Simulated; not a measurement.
# LuPd3 (Pm-3m): phonons up a ladder of methods, part 2 of 2

Aim: how much do the phonons of LuPd3 (Pm-3m) hang on the functional and the potentials, and what does each cost?

DFT PBEsol, scalar-relativistic, plane waves, PAW (the session's first sound run).

So far. Step 3 (Relaxing to small forces for the phonons): The forces vanish by symmetry and the pressure is 0.000 GPa, within the tolerances set. The cell now holds 16.22 Å³/atom.

## 4. Phonons at this level, level PBEsol, PAW

Phonons at the base level, against which the other rungs are read.

The input, input.yaml:

```yaml
crystal:
  lattice:
    - [4.017899686, 0.0, 0.0]
    - [0.0, 4.017899686, 0.0]
    - [0.0, 0.0, 4.017899686]
  atoms:
    - { symbol: Lu, position: [0.0, 0.0, 0.0] }
    - { symbol: Pd, position: [0.0, 0.5, 0.5] }
    - { symbol: Pd, position: [0.5, 0.0, 0.5] }
    - { symbol: Pd, position: [0.5, 0.5, 0.0] }
kpoints:
  mp_grid: { grid: [12, 12, 12] }
hamiltonian:
  xc: pbesol
scf:
  occupations: { method: methfessel_paxton, width: 0.2 }
output:
  eigenvalues: true
phonons:
  method: dfpt
```

On the command line:

```sh
> dft run input.yaml --threads 4 --pin off --max-ram 16384MiB --backend cpu --events-out ev --progress --plain --runs-dir out
```

Numbers of over 12 decimals in the logs are rounded to 6 here.

Log:

```text
zone centre: on kpoints.mp_grid the ground state, and the responses unless they are solved on pairs of k-points, stand on 343 of the mesh's 1728 k-points, reduced under 8 symmetry operations, with k and −k counted as one. Each operation leaves every solved displacement unchanged or reverses it
[...]
Crystal: 4 atoms, lattice volume = 64.863 Å³
Basis set: ecut = 420 eV, 1309 PW (Γ), exchange–correlation on 54×54×54 points (8 copies of the dense FFT grid, shifted against one another)
Bands: 48, of which v1, the nominal top of the filled ones, is band 40 counted from 1 (39 counted from 0)
Symmetry: 48 space group operations
k-points: 343 of 1728 (irreducible under 8 space group operations)
[...]
SCF iter   1: F=—  HF=-35335.008381 eV  |F-HF|=—  |Δ(HF+E_count)|=         —  Δρ=1.20e-2  dr2=1.16e-1  ethr=1.77e-3  ⟨swp⟩=6.0  Hψ=69573  notcnv=0
[...]
SCF iter  12: F=-35334.985671 eV  HF=-35334.985671 eV  |F-HF|=1.46e-11  |Δ(HF+E_count)|=    0.00e0  S|Δr|=    0.00e0  Δρ=5.06e-8  dr2=1.26e-12  ethr=1.00e-12  ⟨swp⟩=13.3  Hψ=112231  notcnv=0
SCF 1 converged in 12 iterations: F = -35334.985671 eV  dr2 = 1.26e-12
[...]
DFPT response loops at Γ: preconditioner auto → Kerker (q_TF=auto, 2.819 Å⁻¹) (partly filled bands, converged f_vac=0.000); β = 1.00, the filter's whole step (`scf.mixing.beta` (0.50) is not read by the response loops under this deck's `scf.mixing.preconditioner`; to damp them name `kerker` or `kerker_dos`, under which they read `scf.mixing.beta`, and type it under 1.00, their step now; both keys bind the ground state too); Broyden in place of MSR1
SCF converged after 12 iterations
[...]
Free energy (F): -35334.985671 eV
[...]
Internal energy: -35334.982347 eV  (E = F + TS)
E sigma→0 (E₀):  -35334.984840 eV
Entropy (-TS):   -0.003324 eV (-0.831 meV/atom)
Fermi energy:    19.498373 eV
[...]
--- Band table (eV; the first three rows and the last of 343) ---
  k-point 0: bands = [... 36 lower, 19.6062, 19.6062, 19.6062, 23.1094, 23.1094, 23.1094, 23.6829, 23.6829, ... 4 higher]
  k-point 1: bands = [... 36 lower, 19.4475, 19.4475, 19.6064, 22.4205, 23.1207, 23.1207, 23.6312, 24.0845, ... 4 higher]
  k-point 2: bands = [... 36 lower, 19.0451, 19.0451, 19.6068, 21.3479, 23.0544, 23.0544, 23.4860, 24.3813, ... 4 higher]
  k-point 342: bands = [... 36 lower, 19.2719, 19.2719, 20.3644, 21.1193, 21.1193, 21.1193, 22.6092, 22.6092, ... 4 higher]
--- Phonons (Γ-DFPT): 3 representative perturbations + reference, on 343 of 1728 k-points (Σ response iterations 9) ---
  k mesh reduced under 8 symmetry operations, with k and −k counted as one. Each operation leaves every solved displacement unchanged or reverses it
  ASR residual: 1.123e-4 → 0.000e0 eV/Å²; symmetrization residual: 2.072e-5 eV/Å²
  ASR residual per site (eV/Å²): 1.00e-4 1.12e-4 1.12e-4 1.12e-4
  Γ frequencies (cm⁻¹): 0.00 0.00 0.00 115.50 115.50 115.50 139.34 139.34 139.34 183.01 183.01 183.01
  non-analytic LO–TO correction: not included (Born effective charges unavailable; polar crystals: no LO–TO splitting at Γ)
```

It took 2.2 min on 4 threads of Arm Neoverse V1, shared host; peak memory 3 GiB.

This step gave:

```
sum-rule residual before enforcement                    : 1.12e-4 eV/Å²
point group                                             : m-3m
highest optical mode at the zone centre (no LO-TO term) : 183.0 cm⁻¹
lowest optical zone-centre mode                         : 115.5 cm⁻¹
```

Patterns of degenerate modes are one choice out of their space. Modes at Γ, with each element's share of the kinetic energy:

```
mode  frequency (cm⁻¹)  symmetry  Lu %  Pd %
   1               0.0  acoustic    35    65
   2               0.0  acoustic    35    65
   3               0.0  acoustic    35    65
   4             115.5       T1u    52    48
   5             115.5       T1u    52    48
   6             115.5       T1u    52    48
   7             139.3       T2u     0   100
   8             139.3       T2u     0   100
   9             139.3       T2u     0   100
  10             183.0       T1u    13    87
  11             183.0       T1u    13    87
  12             183.0       T1u    13    87
```

Displacements in mode 5 (115.5 cm⁻¹), the largest set to 1:
```
Lu1  0.00  0.84  0.43
Pd2  0.00 -0.19 -0.10
Pd3  0.00 -1.00 -0.10
Pd4  0.00 -0.19 -0.51
```

Displacements in mode 11 (183.0 cm⁻¹), the largest set to 1:
```
Lu1  0.00  0.48 -0.08
Pd2  0.00 -0.90  0.15
Pd3  0.00  1.00  0.15
Pd4  0.00 -0.90 -0.17
```

Acoustic zeros apart, the lowest mode solved is real, 116 cm⁻¹.

## 5. Relaxation at the next level

LDA is the simplest rung. It overbinds, so a smaller cell is to be expected. The cell is relaxed at this level first, starting from the base cell; the level goes from PBEsol, PAW to LDA, PAW.

This step: DFT LDA, scalar-relativistic, plane waves, PAW.

input.yaml, the sections that differ from step 4:

```yaml
hamiltonian:
  xc: lda
output:
  forces: true
  stress: true
  eigenvalues: true
  write_density: true
  write_potential: true
  elf: true
  volumetric_format: npy
relax:
  adjacent_minimum: "off"
  f_tol: 0.001
  max_steps: 60
  cell: { stress_tol: 0.01 }
# crystal, kpoints, scf: as in step 4
# phonons: removed
```

Log:

```text
[...]
Crystal: 4 atoms, lattice volume = 64.863 Å³
Basis set: ecut = 420 eV, 1309 PW (Γ)
Bands: 48, of which v1, the nominal top of the filled ones, is band 40 counted from 1 (39 counted from 0)
Symmetry: 48 space group operations
[...]
k-points: 84 of 1728
[...]
--- Relaxed structure (5 steps of the walk, 4 accepted, 1 SCFs on fresh bases) ---
[...]
cell:  # Å, volume = 62.7913 Å³
    - [3.974659, 0, 0]
    - [0, 3.974659, 0]
    - [0, 0, 3.974659]
  atoms:
    - { symbol: Lu, position: [0, 0, 0] }
    - { symbol: Pd, position: [0, 0.5, 0.5] }
    - { symbol: Pd, position: [0.5, 0, 0.5] }
    - { symbol: Pd, position: [0.5, 0.5, 0] }
[key lines of the parts left out:]
SCF converged after 7 iterations
Free energy (F): -35030.425589 eV
Fermi energy:    20.102386 eV
P = ⅓ Tr σ = 0.0020 GPa (0.020 kbar)
```

Run time: 34 s. Hardware: 4 threads; peak memory 0.53 GiB.

Step by step:

```csv
step,energy less that of the first step (eV),largest force component (eV/Å),pressure (GPa),volume (Å³)
1,0.0000,0.0000,-5.24,64.86
2,0.0433,0.0000,9.26,59.90
3,-0.0352,0.0000,-0.51,62.98
4,-0.0356,0.0000,0.03,62.78
5,-0.0356,0.0000,0.00,62.79
6*,-0.0350,0.0000,0.00,62.79
```

Relaxation steps marked * repeat the geometry before them on a plane-wave basis chosen anew for their cell, so energy and pressure can jump there. Relaxation step 2 was tried and not accepted.

The run keeps the 48 symmetry operations that it works with, so distortions that break them were not tested.

```csv
"conventional cell, symmetrised",before,after,change
a (Å),4.018,3.975,-1.1 %
b (Å),4.018,3.975,-1.1 %
c (Å),4.018,3.975,-1.1 %
volume (Å³/atom),16.22,15.70,-3.2 %
```

This step gave:

```yaml
pressure: 0.001990 GPa
volume_per_atom: 15.70 Å³
```

Valence density in the ac plane at fractional y = 0.000, with atoms of Lu and Pd within 0.2 Å of it. It is the smooth field of the valence electrons, not physical close to the nuclei.

Ten steps, logarithmic in the rise over the least value, from '_' (0 e/Å³) to '@' (42 e/Å³), each cell a mean:
```
@@%%++::______________--**%%
##**--..______________::==**
----..________..________::--
..______....::::::..________
________..--++++==--..______
______..--++**##**==::______
______..--**######++::..____
______..--++####**++::______
________::==++**++--..______
________..::------....______
::::..______......______..::
**++--..______________..--++
%%##++::______________--**%%
@@%%**::____________..--##@@
```
Columns run along a (4.0 Å), rows up along c (4.0 Å). Atoms in or near the plane, at fractional coordinates: Lu at (0.00, 0.00), Pd at (0.50, 0.50).

Electrostatic potential energy in the ac plane at fractional y = 0.000, with atoms of Lu and Pd within 0.2 Å of it. With pseudopotentials it is smooth inside the atoms' cores, unlike the true potential.

Ten even steps from '0' (-63 eV) to '9' (23 eV), each cell a mean:
```
01479999998620
23589999999742
56899999999876
88999887899998
99998654579999
99997421358999
99996310147999
99997421258999
99998643468999
89999876789999
67899999999987
34689999999854
01479999998631
00368999998520
```
Columns run along a (4.0 Å; values clipped at the 3rd and 97th percentile), rows up along c (4.0 Å). Atoms in or near the plane, at fractional coordinates: Lu at (0.00, 0.00), Pd at (0.50, 0.50).

ELF in the ac plane at fractional y = 0.000, with atoms of Lu and Pd within 0.2 Å of it. It is the smooth field of the valence electrons, not physical close to the nuclei.

Ten even steps from '_' (0.10) to '@' (0.86), each cell a mean:
```
@@@@%%--____......____++@@@@
@@@@**..__........____--##@@
**++::____..........____--++
..______..::------::..______
______..::==++++++==::..____
......::==++====++++--......
......::==++--::==++--......
......::==++==--==++--......
____....--++++++++==::....__
______..::--======::..______
==--..__....::::::..____..--
@@%%++..__........____::**%%
@@@@%%--____......____++@@@@
@@@@@@==____......__..**@@@@
```
Columns run along a (4.0 Å), rows up along c (4.0 Å). Atoms in or near the plane, at fractional coordinates: Lu at (0.00, 0.00), Pd at (0.50, 0.50).

The volume is 15.70 Å³/atom, -3.2 % against the base level.

## 6. Phonons at this level, level LDA, PAW

Phonons at this level's own cell.

input.yaml, the sections that differ from step 5:

```yaml
crystal:
  lattice:
    - [3.9746585177, 0.0, 0.0]
    - [0.0, 3.9746585177, 0.0]
    - [0.0, 0.0, 3.9746585177]
  atoms:
    - { symbol: Lu, position: [0.0, 0.0, 0.0] }
    - { symbol: Pd, position: [0.0, 0.5, 0.5] }
    - { symbol: Pd, position: [0.5, 0.0, 0.5] }
    - { symbol: Pd, position: [0.5, 0.5, 0.0] }
output:
  eigenvalues: true
phonons:
  method: dfpt
# kpoints, hamiltonian, scf: as in step 5
# relax: removed
```

Log:

```text
[...]
Crystal: 4 atoms, lattice volume = 62.791 Å³
Basis set: ecut = 420 eV, 1237 PW (Γ), exchange–correlation on 54×54×54 points (8 copies of the dense FFT grid, shifted against one another)
Bands: 48, of which v1, the nominal top of the filled ones, is band 40 counted from 1 (39 counted from 0)
Symmetry: 48 space group operations
k-points: 343 of 1728 (irreducible under 8 space group operations)
[...]
k-point 2: bands = [... 36 lower, 19.6355, 19.6355, 20.2307, 22.0098, 23.7434, 23.7434, 24.1798, 25.0887, ... 4 higher]
  k-point 342: bands = [... 36 lower, 19.8792, 19.8792, 20.9374, 21.8350, 21.8350, 21.8350, 23.2972, 23.2972, ... 4 higher]
[...]
ASR residual: 9.965e-5 → 0.000e0 eV/Å²; symmetrization residual: 2.322e-5 eV/Å²
  ASR residual per site (eV/Å²): 8.87e-5 9.96e-5 9.96e-5 9.96e-5
[...]
[key lines of the parts left out:]
SCF converged after 12 iterations
Free energy (F): -35030.425590 eV
Fermi energy:    20.102386 eV
```

Elapsed: 2.2 min, on 4 threads; peak memory 2.9 GiB.

This step gave:

```yaml
sum_rule_residual_before_enforcement: 9.96e-5 eV/Å²
highest_optical_mode_at_the_zone_centre_no_lo_to_term: 191.4 cm⁻¹
lowest_optical_zone_centre_mode: 119.6 cm⁻¹
```

Patterns of degenerate modes are one choice out of their space. Modes at Γ, with each element's share of the kinetic energy:

| mode | frequency (cm⁻¹) | symmetry | Lu % | Pd % |
| --- | --- | --- | --- | --- |
| 1 | 0.0 | acoustic | 35 | 65 |
| 2 | 0.0 | acoustic | 35 | 65 |
| 3 | 0.0 | acoustic | 35 | 65 |
| 4 | 119.6 | T1u | 53 | 47 |
| 5 | 119.6 | T1u | 53 | 47 |
| 6 | 119.6 | T1u | 53 | 47 |
| 7 | 143.8 | T2u | 0 | 100 |
| 8 | 143.8 | T2u | 0 | 100 |
| 9 | 143.8 | T2u | 0 | 100 |
| 10 | 191.4 | T1u | 12 | 88 |
| 11 | 191.4 | T1u | 12 | 88 |
| 12 | 191.4 | T1u | 12 | 88 |

The highest optical mode at the zone centre (no LO-TO term) is 191.4 cm⁻¹, +8.4 cm⁻¹ against the base run, at a volume -3.2 % from the base. Acoustic zeros apart, the lowest mode solved is real, 120 cm⁻¹.

## 7. Results

```yaml
highest_optical_mode_at_the_zone_centre_no_lo_to_term_pbesol_paw: 183 cm⁻¹
highest_optical_mode_at_the_zone_centre_no_lo_to_term_lda_paw: 191 cm⁻¹
```

Across the rungs the highest optical mode at the zone centre (no LO-TO term) spans 183 cm⁻¹ (PBEsol, PAW) to 191 cm⁻¹ (LDA, PAW), a spread of 4.6 % of the base value, while the cell spans 15.70 (LDA, PAW) to 16.22 Å³/atom (PBEsol, PAW). The phonon runs cost from 8.2 min (PBEsol, PAW) to 8.4 min (LDA, PAW) of CPU time. The lowest optical mode at Γ spans 116 cm⁻¹ (PBEsol, PAW) to 120 cm⁻¹ (LDA, PAW). With no gap, or one that is small against the smearing, the frequencies hang on the k mesh and the smearing, most of all near Kohn anomalies. The phonon runs are without spin polarisation, although the cell has an odd electron count. Spin-orbit coupling is left out, which can matter for the heavy elements here. These are harmonic frequencies at zero temperature: anharmonic shifts, linewidths and thermal expansion are left out.

[Logs are printed without paths, hosts, clocks, repeated set-up lines and the standing remarks that a program may print on its own settings, such as how far it seeks lower states.]

[Hosts, paths, dates, database ids (printed as entryN), source tags and the programs' standing remarks are cut or masked in the printed files.]
